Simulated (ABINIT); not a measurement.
Related calculations, starting from SiO2 (P6_422).

```
Si O
1.0
     5.06052    0.00000    0.00000
    -2.53026    4.38254    0.00000
     0.00000    0.00000    5.54135
Si O
3 6
Direct
  0.00000 0.50000 0.33333
  0.50000 0.50000 0.66667
  0.50000 0.00000 0.00000
  0.58279 0.79139 0.83333
  0.79139 0.58279 0.50000
  0.79139 0.20861 0.16667
  0.41721 0.20861 0.83333
  0.20861 0.41721 0.50000
  0.20861 0.79139 0.16667
```

The cell and positions are those that the Materials Project relaxed with its own functionals (PBE, PBE+U or r2SCAN), kept fixed.

G0W0 on LDA (3×3×2 mesh, Godby-Needs plasmon pole), bands and screening cutoff raised together. Program: ABINIT 10.8.3.

```csv
run,1000 / bands,G0W0 gap (eV)
"588 bands, screening to 201.4 eV",1.701,8.686
"413 bands, screening to 157 eV",2.421,8.610
"286 bands, screening to 120.8 eV",3.497,8.509
"194 bands, screening to 90.6 eV",5.155,8.407
"94 bands, screening to 50.3 eV",10.64,8.533
```

Q: Fit the values against 1000 / bands by a straight line and predict the withheld run, 135 bands, screening to 68.6 eV (1000 / bands = 7.407). How good is the prediction?

Least squares: the means are x = 4.682 and y = 8.549 eV; Σ(x − x̄)(y − ȳ) = -0.6613 and Σ(x − x̄)² = 51.11, so the slope is -0.01294.

G0W0: 8.610 −0.01294 x eV, with an r.m.s. residual of 0.085 eV. It predicts 8.514 eV; the run gave 8.383 eV, a miss of −0.131 eV, 43 % of the range of the series. The form is too simple for this series: the cheapest rung is not yet where the law holds.

With all rows in place the slope between neighbours lies between -0.1055 and +0.04643, so the series is no line and its intercept is not to be trusted.

Limits: not at the basis limit; coarse k mesh.

Wall times in the study that this comes from, which may hold more runs than are used here (ABINIT, LDA, SiO2, 9 atoms, cutoff 36 Ha), on shared hosts:

| run | k-mesh | bands | screening cutoff | frequencies | hardware | wall time |
| --- | --- | --- | --- | --- | --- | --- |
| SCF | 6×6×4 | – | – | – | 8 MPI ranks of Arm Neoverse V1 | 44 s |
| states at fixed density | 3×3×2 | 646 | – | – | 6 MPI ranks of Arm Neoverse V1 | 11 min |
| screening | 3×3×2 | 94 | 1.9 Ha | plasmon pole | 8 MPI ranks of Arm Neoverse V1 | 20 s |
| G0W0 self-energy | 3×3×2 | 94 | 1.9 Ha | plasmon pole | 8 MPI ranks of Arm Neoverse V1 | 3.6 s |
| screening | 3×3×2 | 135 | 2.5 Ha | plasmon pole | 8 MPI ranks of Arm Neoverse V1 | 33 s |
| G0W0 self-energy | 3×3×2 | 135 | 2.5 Ha | plasmon pole | 8 MPI ranks of Arm Neoverse V1 | 4.7 s |
| screening | 3×3×2 | 194 | 3.3 Ha | plasmon pole | 8 MPI ranks of Arm Neoverse V1 | 66 s |
| G0W0 self-energy | 3×3×2 | 194 | 3.3 Ha | plasmon pole | 8 MPI ranks of Arm Neoverse V1 | 8.5 s |
| screening | 3×3×2 | 286 | 4.4 Ha | plasmon pole | 8 MPI ranks of Arm Neoverse V1 | 1.8 min |
| G0W0 self-energy | 3×3×2 | 286 | 4.4 Ha | plasmon pole | 8 MPI ranks of Arm Neoverse V1 | 18 s |
| screening | 3×3×2 | 413 | 5.8 Ha | plasmon pole | 8 MPI ranks of Arm Neoverse V1 | 3.5 min |
| G0W0 self-energy | 3×3×2 | 413 | 5.8 Ha | plasmon pole | 8 MPI ranks of Arm Neoverse V1 | 53 s |
| screening | 3×3×2 | 588 | 7.4 Ha | plasmon pole | 8 MPI ranks of Arm Neoverse V1 | 6.8 min |
| G0W0 self-energy | 3×3×2 | 588 | 7.4 Ha | plasmon pole | 8 MPI ranks of Arm Neoverse V1 | 2.3 min |

Each time is that of one step. Some steps read the files of earlier runs, which need not all be listed here.

[Paths, hosts, dates, memory and timing lines, banners, echoed tables and standing remarks are left out of the program output.]

[Logs are printed without paths, hosts, clocks, repeated set-up lines and the standing remarks that a program may print on its own settings, such as how far it seeks lower states.]

[Runs of the session that timed out or met a known fault of the program may be left out.]

[Hosts, paths, dates, database ids (printed as entryN), source tags and the programs' standing remarks are cut or masked in the printed files.]

[G0W0 gaps are taken among the corrected bands and points alone; a level outside them can change the order at an edge.]

[Where the unnamed code stands beside ABINIT at settings called matched, ABINIT's density can come from a denser mesh and the files from another edition; pairs whose starting gaps differed by over 0.03 eV were left out, so agreement reads better than it is.]
